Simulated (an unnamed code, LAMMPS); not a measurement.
# Hybrid functionals on amorphous Al2O3 (175 atoms)

Wanted: a ladder of functionals for amorphous Al2O3 (175 atoms) at one geometry.

Program: the unnamed code. Level of theory: Kohn-Sham DFT, PBE, PAW (set soft_2), plane waves. Results are calculated unless marked as measured.

Measured values to set the calculation against. The density of powdered alumina glass made by anodizing aluminium was measured with a helium pycnometer at room temperature (“Structure of alumina glass”, 2022, PMC8752723): density 3.05 g/cm³; number of O about Al 4.73 (by 27Al MAS NMR).

Most raw output is cut from this account.

**1. The starting structure**

The cell holds 175 atoms: 70 Al and 105 O. Cell: a = 12.179 Å, b = 12.179 Å, c = 12.179 Å, α = 90.0°, β = 90.0°, γ = 90.0°. 175 atoms (70 Al, 105 O) placed at random at 3 g/cm³, melted at 5000 K for 10 ps at fixed volume with the Morse and Coulomb pair potential with partial charges (Pedone, Malavasi, Menziani, Cormack and Segre, J. Phys. Chem. B 110, 11780 (2006)). Quenched from 5000 K to 300 K at 50 K/ps and fixed volume, held 10 ps at zero pressure.

Before any run, some limits are plain. The quench rate of 50 K/ps is many orders above laboratory rates, so the cell is likely richer in defects and strain than a real sample. The network of bonds at the start is that of the classical potential that made the cell, and needn't be the one that DFT or experiment would give. The Brillouin zone is sampled at Γ only, in a cell whose shortest periodic width is 12 Å.

**2. Making the structure**

A classical potential makes the cell, at a small fraction of what the same run would cost in DFT.

This step: classical MD, Morse and Coulomb pair potential with partial charges (Pedone, Malavasi, Menziani, Cormack and Segre, J. Phys. Chem. B 110, 11780 (2006)) (LAMMPS 22 Jul 2025 - Update 4).

File in.lmp:

```
# melt-quench of Al70O105
units metal
atom_style charge
boundary p p p
region box block 0 12.5485 0 12.5485 0 12.5485
create_box 2 box
mass 1 26.9815   # Al
mass 2 15.9990   # O
create_atoms 1 random 70 47849 NULL overlap 1.5 maxtry 2000
create_atoms 2 random 105 47856 NULL overlap 1.5 maxtry 2000
pair_style hybrid/overlay pedone 5.5 coul/long 8.0
pair_coeff * * coul/long
pair_coeff 1 2 pedone 0.361581 1.900442 2.164818 0.9   # Al-O
pair_coeff 2 2 pedone 0.042395 1.379316 3.618701 22   # O-O
set type 1 charge 1.8
set type 2 charge -1.2
kspace_style pppm 1.0e-4
neigh_modify delay 0 every 1 check yes
thermo_style custom step time temp pe press density
thermo_modify norm yes
timestep 0.002
thermo 100
min_style cg
minimize 1e-4 1e-4 200 2000
reset_timestep 0
velocity all create 5000 47850 mom yes dist gaussian
fix lim all nve/limit 0.05
fix lan all langevin 5000 5000 0.2 47851 zero yes
thermo 500
run 1000 post no
unfix lim
unfix lan
thermo 833
fix md all nvt temp 5000 5000 0.2
run 5000 post no
unfix md
thermo 4700
fix md all nvt temp 5000 300 0.2
run 47000 post no
unfix md
thermo 1666
fix md all npt temp 300 300 0.2 iso 0 0 2
run 5000 post no
unfix md
write_dump all custom glass.dump id type xs ys zs modify sort id
```

Launch:

```
lmp -in in.lmp -log none -nocite
```

**3. Plane-wave single point**

This run is the reference for what follows, at a cutoff of 420 eV.

File input.yaml:

```yaml
crystal:
  lattice:
    - [12.179, 0.0, 0.0]
    - [0.0, 12.179, 0.0]
    - [0.0, 0.0, 12.179]
  atoms:
    - { symbol: Al, position: [0.15321, 0.63566, 0.50173] }
    - { symbol: Al, position: [0.26133, 0.97702, 0.84747] }
    - { symbol: Al, position: [0.2915, 0.37944, 0.92806] }
    - { symbol: Al, position: [0.34871, 0.94832, 0.63761] }
    - { symbol: Al, position: [0.98605, 0.33584, 0.96129] }
    - { symbol: Al, position: [0.83272, 0.15589, 0.30705] }
    - { symbol: Al, position: [0.63763, 0.58963, 0.7308] }
    - { symbol: Al, position: [0.05599, 0.17138, 0.36774] }
    - { symbol: Al, position: [0.91856, 0.91728, 0.3818] }
    - { symbol: Al, position: [0.75806, 0.25722, 0.93078] }
    - { symbol: Al, position: [0.92185, 0.24019, 0.74195] }
    - { symbol: Al, position: [0.11882, 0.88574, 0.53901] }
    - { symbol: Al, position: [0.11382, 0.27628, 0.57884] }
    - { symbol: Al, position: [0.06746, 0.72525, 0.90895] }
    - { symbol: Al, position: [0.25674, 0.22421, 0.26835] }
    - { symbol: Al, position: [0.90682, 0.11827, 0.543] }
    - { symbol: Al, position: [0.48607, 0.38276, 0.78916] }
    - { symbol: Al, position: [0.03654, 0.63134, 0.13069] }
    - { symbol: Al, position: [0.95059, 0.17991, 0.10796] }
    - { symbol: Al, position: [0.83272, 0.68822, 0.00795] }
    - { symbol: Al, position: [0.33657, 0.17314, 0.68004] }
    - { symbol: Al, position: [0.78103, 0.40069, 0.30836] }
    - { symbol: Al, position: [0.25523, 0.02279, 0.40515] }
    - { symbol: Al, position: [0.4283, 0.69331, 0.21616] }
    - { symbol: Al, position: [0.58382, 0.5017, 0.18322] }
    - { symbol: Al, position: [0.66833, 0.47631, 0.96131] }
    - { symbol: Al, position: [0.01412, 0.02879, 0.73003] }
    - { symbol: Al, position: [0.97274, 0.67924, 0.70272] }
    - { symbol: Al, position: [0.51755, 0.5626, 0.418] }
    - { symbol: Al, position: [0.77132, 0.77233, 0.67066] }
    - { symbol: Al, position: [0.65776, 0.2746, 0.15079] }
    - { symbol: Al, position: [0.49776, 0.601, 0.9398] }
    [... 137 atom lines left out ...]
    - { symbol: O, position: [0.01638, 0.65547, 0.57258] }
    - { symbol: O, position: [0.58189, 0.53173, 0.84909] }
    - { symbol: O, position: [0.46592, 0.43183, 0.43926] }
    - { symbol: O, position: [0.803, 0.39073, 0.84496] }
    - { symbol: O, position: [0.39552, 0.02537, 0.36642] }
    - { symbol: O, position: [0.6998, 0.38548, 0.42947] }
kpoints:
  mp_grid: { grid: [1, 1, 1] }
hamiltonian:
  xc: pbe
scf:
  occupations: { method: fixed }
output:
  forces: true
  stress: true
  populations: true
  dos:
    method: { smearing: { sigma: 0.08 } }
    de: 0.1
    projected: { site_lists: { Al: [Al], O: [O] } }
  eigenvalues: true
  write_density: true
  write_potential: true
  volumetric_format: npy
```

Launch:

```
dft run input.yaml --threads 4 --pin off --max-ram 8192MiB --backend cpu --events-out ev --progress --plain --runs-dir out
```

It took 49 s on 4 threads of Arm Neoverse V2, shared host; peak memory 2.9 GiB; 3.2 min of CPU time.

The run gave:

- free energy: -97427.3868 eV
- free energy per atom: -556.7279 eV/atom
- SCF cycles: 9
- pressure: 15.14 GPa
- r.m.s. force component: 1.063 eV/Å
- longest force: 5.428 eV/Å
- Fermi energy: 6.094 eV
- gap (highest filled to lowest empty level): 3.676 eV
- spilling of the projection: 0.008511

The r.m.s. force component of 1.1 eV/Å and the pressure of 15 GPa set the scale for the differences below.

**4. Functional HSE06**

HSE06 mixes in a quarter of exact exchange at short range, which counters self-interaction, at a higher cost.

This step: Kohn-Sham DFT, HSE06, PAW (set soft_2), plane waves (unnamed code).

Changes to input.yaml since step 3:

```diff
@@ -10,3 +10,3 @@
 hamiltonian:
-  xc: pbe
+  xc: hse06
 scf:
@@ -22,4 +22 @@
   eigenvalues: true
-  write_density: true
-  write_potential: true
-  volumetric_format: npy
```

Elapsed: 14 min, on 4 threads; peak memory 7.3 GiB; 54 min of CPU time.

The program notes that it cut back its work space to fit the memory limit, the exchange threshold is loose for the stress and the SCF threshold is loose for the stress. Further notices: missing level tests ram shed.

Forces differ from the reference by 102 meV/Å r.m.s., 9.6 % of their size; the pressure by -6.0 GPa and the gap by +1.7 eV. It took 14 min and 15 cycles; the reference's time can't be set against it, since the two runs asked for unlike analyses.

Read from the output:

- free energy: -97450.2910 eV
- free energy per atom: -556.8588 eV/atom
- SCF cycles: 15
- pressure: 9.094 GPa
- r.m.s. force component: 1.063 eV/Å
- longest force: 5.429 eV/Å
- Fermi energy: 4.829 eV
- gap (highest filled to lowest empty level): 5.394 eV
- spilling of the projection: 0.00892

Length of the force by element and coordination:

```tsv
element	coordination	atoms	mean length of the force (eV/Å)	spread	least	most
Al	all	70	1.86	0.777	0.475	4.08
Al	4	51	1.92	0.804	0.907	4.08
Al	5	17	1.77	0.661	0.475	3.15
Al	6	2	1.04	0.270	0.767	1.31
O	all	105	1.51	0.824	0.349	5.43
O	2	16	1.12	0.498	0.474	1.99
O	3	87	1.59	0.857	0.349	5.43
O	4	2	1.11	0.333	0.778	1.44
```

Löwdin charges by element and coordination (they lack the spilled electrons, 0.043 e an atom on average):

```tsv
element	coordination	atoms	mean charge (e)	spread	least	most
Al	all	70	1.42	0.033	1.35	1.49
Al	4	51	1.43	0.0263	1.36	1.49
Al	5	17	1.39	0.0205	1.36	1.43
Al	6	2	1.35	0.0024	1.35	1.36
O	all	105	-0.876	0.0174	-0.923	-0.83
O	2	16	-0.900	0.0169	-0.923	-0.866
O	3	87	-0.872	0.0129	-0.897	-0.847
O	4	2	-0.847	0.0167	-0.864	-0.83
```

Density of states as counts of states in windows of 1 eV (from the Fermi level), total and the larger projections:

```tsv
from (eV)	to (eV)	total	O p	Al p	O s
-18	-17	24.1	0.1	3.3	19.8
-17	-9	0.0	0.0	0.0	0.0
-9	-8	4.8	3.7	0.3	0.1
-8	-7	44.3	34.1	3.5	0.8
-7	-6	59.3	46.3	6.0	1.3
-6	-5	79.9	64.7	9.5	1.6
-5	-4	93.0	79.3	9.3	1.6
-4	-3	101.0	90.3	7.2	1.2
-3	-2	101.1	94.0	4.3	0.9
-2	-1	87.0	82.3	2.5	0.6
-1	0	58.2	55.7	1.3	0.3
0	1	1.3	1.3	0.0	0.0
1	5	0.0	0.0	0.0	0.0
```

The curve was stored every 0.10 eV, coarse against its broadening of 0.08 eV, so these counts are rough.

With fixed occupations the program's Fermi level is the highest filled level; weight inside the gap is the broadening of levels at its edges.

Between -22 and -18 eV lie 186 more states.

The levels nearest the highest filled one (over half full), pooled over k-points and spins:

```tsv
level less the highest filled one (eV)	occupation
-0.243	2
-0.171	2
-0.0776	2
-0.0509	2
-0.0372	2
0	2
5.39	0
6.79	0
6.93	0
6.97	0
7.17	0
7.42	0
```

**5. Functional r2SCAN (500 eV)**

The meta-GGA r2SCAN uses the kinetic energy density as well as the density and its gradient. Besides, the cutoff goes from 420 to 500 eV.

This step: Kohn-Sham DFT, r2SCAN, PAW (set soft_2), plane waves (unnamed code).

Changes to input.yaml since step 4:

```diff
@@ -10,3 +10,3 @@
 hamiltonian:
-  xc: hse06
+  xc: r2scan
 scf:
```

Run time: 85 s. Hardware: 4 threads; peak memory 5.3 GiB.

Forces differ from the reference by 81 meV/Å r.m.s., 7.6 % of their size; the pressure by -5.7 GPa and the gap by +0.66 eV. It took 85 s and 9 cycles; the reference's time can't be set against it, since the two runs asked for unlike analyses.

**6. Functional LDA**

LDA has no gradient correction and tends to overbind.

This step: Kohn-Sham DFT, LDA, PAW (set soft_2), plane waves (unnamed code).

Changes to input.yaml since step 5:

```diff
@@ -10,3 +10,3 @@
 hamiltonian:
-  xc: r2scan
+  xc: lda
 scf:
```

The job ended after 46 s (4 threads; peak memory 2.7 GiB).

Forces differ from the reference by 107 meV/Å r.m.s., 10 % of their size; the pressure by -9.9 GPa and the gap by -0.12 eV.

**7. Functional PBEsol**

PBEsol restores the gradient expansion of exchange for slowly varying densities and usually gives shorter bonds in solids than PBE.

This step: Kohn-Sham DFT, PBEsol, PAW (set soft_2), plane waves (unnamed code).

Changes to input.yaml since step 6:

```diff
@@ -10,3 +10,3 @@
 hamiltonian:
-  xc: lda
+  xc: pbesol
 scf:
```

Wall time 48 s (4 threads); peak memory 2.9 GiB; 3.1 min of CPU time.

Forces differ from the reference by 31 meV/Å r.m.s., 2.9 % of their size; the pressure by -4.2 GPa and the gap by -0.11 eV.

**8. All settings compared**

Each row is set against the plane-wave reference (Kohn-Sham DFT, PBE, PAW (set soft_2), plane waves; r.m.s. force component 1.06 eV/Å). Times are for 4 threads of Arm Neoverse V2, shared host. The reference's time includes grids, which some other runs skip.

```tsv
run	Δ force, r.m.s. (meV/Å)	share of r.m.s. force (%)	Δ pressure (GPa)	Δ gap (eV)	cycles	time	host memory (GiB)
reference	-	-	-	-	9	49 s	2.9
functional HSE06	102	9.57	-6.04	1.72	15	14 min	7.3
functional r2SCAN (500 eV)	81.1	7.62	-5.65	0.662	9	85 s	5.3
functional LDA	107	10.0	-9.88	-0.121	10	46 s	2.7
functional PBEsol	31.1	2.92	-4.19	-0.111	10	48 s	2.9
```

**9. The reference in detail**

With the settings judged, the reference run is read for its physics.

Neighbours are counted within 2.23 Å (O-Al).

Length of the force by element and coordination:

```tsv
element	coordination	atoms	mean length of the force (eV/Å)	spread	least	most
Al	all	70	1.83	0.763	0.442	4.02
Al	4	51	1.88	0.787	0.764	4.02
Al	5	17	1.77	0.652	0.442	3.11
Al	6	2	0.942	0.238	0.704	1.18
O	all	105	1.53	0.828	0.309	5.43
O	2	16	1.25	0.502	0.379	2.03
O	3	87	1.60	0.868	0.309	5.43
O	4	2	1.01	0.274	0.739	1.29
```

Löwdin charges by element and coordination (they lack the spilled electrons, 0.041 e an atom on average):

```tsv
element	coordination	atoms	mean charge (e)	spread	least	most
Al	all	70	1.37	0.0328	1.3	1.44
Al	4	51	1.38	0.0263	1.31	1.44
Al	5	17	1.34	0.0188	1.31	1.37
Al	6	2	1.30	4.0e-4	1.3	1.30
O	all	105	-0.845	0.0171	-0.890	-0.800
O	2	16	-0.865	0.0167	-0.890	-0.831
O	3	87	-0.842	0.014	-0.871	-0.814
O	4	2	-0.815	0.0152	-0.830	-0.800
```

States in the cell by windows of 1 eV, zero at the Fermi level; the larger projections on atomic orbitals stand beside the total:

```tsv
from (eV)	to (eV)	total	O p	Al p	O s
-18	-17	60.3	0.4	10.1	47.3
-17	-16	40.6	0.2	5.8	33.2
-16	-15	8.9	0.1	1.2	7.3
-15	-8	0.0	0.0	0.0	0.0
-8	-7	26.8	20.4	2.0	0.5
-7	-6	56.6	43.3	5.3	1.3
-6	-5	79.7	62.9	9.6	1.8
-5	-4	92.4	76.9	10.4	1.8
-4	-3	106.7	93.8	8.7	1.6
-3	-2	107.0	98.4	5.3	1.1
-2	-1	94.8	89.4	3.0	0.8
-1	0	62.3	59.5	1.5	0.4
0	1	3.6	3.4	0.1	0.0
1	3	0.0	0.0	0.0	0.0
3	4	2.0	0.0	0.1	0.6
4	5	0.2	0.0	0.1	0.0
```

The curve was stored every 0.100 eV, coarse against its broadening of 0.08 eV, so these counts are rough.

With fixed occupations the program's Fermi level is the highest filled level; weight inside the gap is the broadening of levels at its edges.

Between -21 and -18 eV lie 100 more states.

The levels nearest the highest filled one (over half full), pooled over k-points and spins:

```tsv
level less the highest filled one (eV)	occupation
-0.235	2
-0.168	2
-0.096	2
-0.0631	2
-0.0431	2
0	2
3.68	0
5.04	0
5.17	0
5.20	0
5.39	0
5.65	0
```

Electrostatic potential energy in the bc plane at fractional x = 0.241, with atoms of Al and O within 0.2 Å of it. With pseudopotentials it is smooth inside the atoms' cores, unlike the true potential.

Values in eV, 13 rows by 16 columns, each cell a mean:
```
-21   5   8 -12 -17  -3  -7  -4   6   2   5  10  11  12  10  -2
 -5   8   8  -6  -8   2  -5   7  12  11  11  10  10  10   1  -6
 -2   8   6   1   6   7 -28  -8  12  12  10   5   5   2  -7  -5
 10  10   6  -3   5   9  -6  -4   7  11   5  -7  -6 -14 -18   8
 10  10   7  -7   3   7  -6  -7  -9 -14   6  -3  -3   7   8   8
 -4  11  10   9  10  -9 -10   7  -3 -13   7   4 -12   8   8 -15
 -8   7  11  11  11  -8  -9  10  11   7   4   7   7   9   9 -12
 -2  -5   1  10  10   7   3   5   9   9 -12 -18   8  10   9  -4
 -3   2  -2  -2   1   9  10 -16 -15  -1  -9  -4  10  11  -9 -12
  9   8  -1  -4  -6   8  11   9   3  -7  -6   8  11  11   2   2
 -3 -25 -11   1  -1   4   5   8   8   3   0  10  11  10   2  -5
 -4   2   2   5  -4  -2   2   5   4  -4  -1   9  12  11   1  -4
-13   5  -3  -2   8   7   0 -27 -11  -4  -7   7  12  12  10   1
```
Columns run along b (12.2 Å; values clipped at the 3rd and 97th percentile), rows up along c (12.2 Å). Atoms in or near the plane, at fractional coordinates: Al at (0.22, 0.27), Al at (0.02, 0.41), Al at (0.60, 0.04), Al at (0.97, 0.14), O at (0.02, 0.98), O at (0.87, 0.74), O at (0.57, 0.61), O at (0.25, 0.92), O at (0.37, 0.53), O at (0.69, 0.39), O at (0.47, 0.02), O at (0.41, 0.80), O at (0.98, 0.54).

(Part 1 of 2 ends here.)

[Logs are printed without paths, hosts, clocks, repeated set-up lines and the standing remarks that a program may print on its own settings, such as how far it seeks lower states.]

[Hosts, paths, dates, database ids (printed as entryN), source tags and the programs' standing remarks are cut or masked in the printed files.]
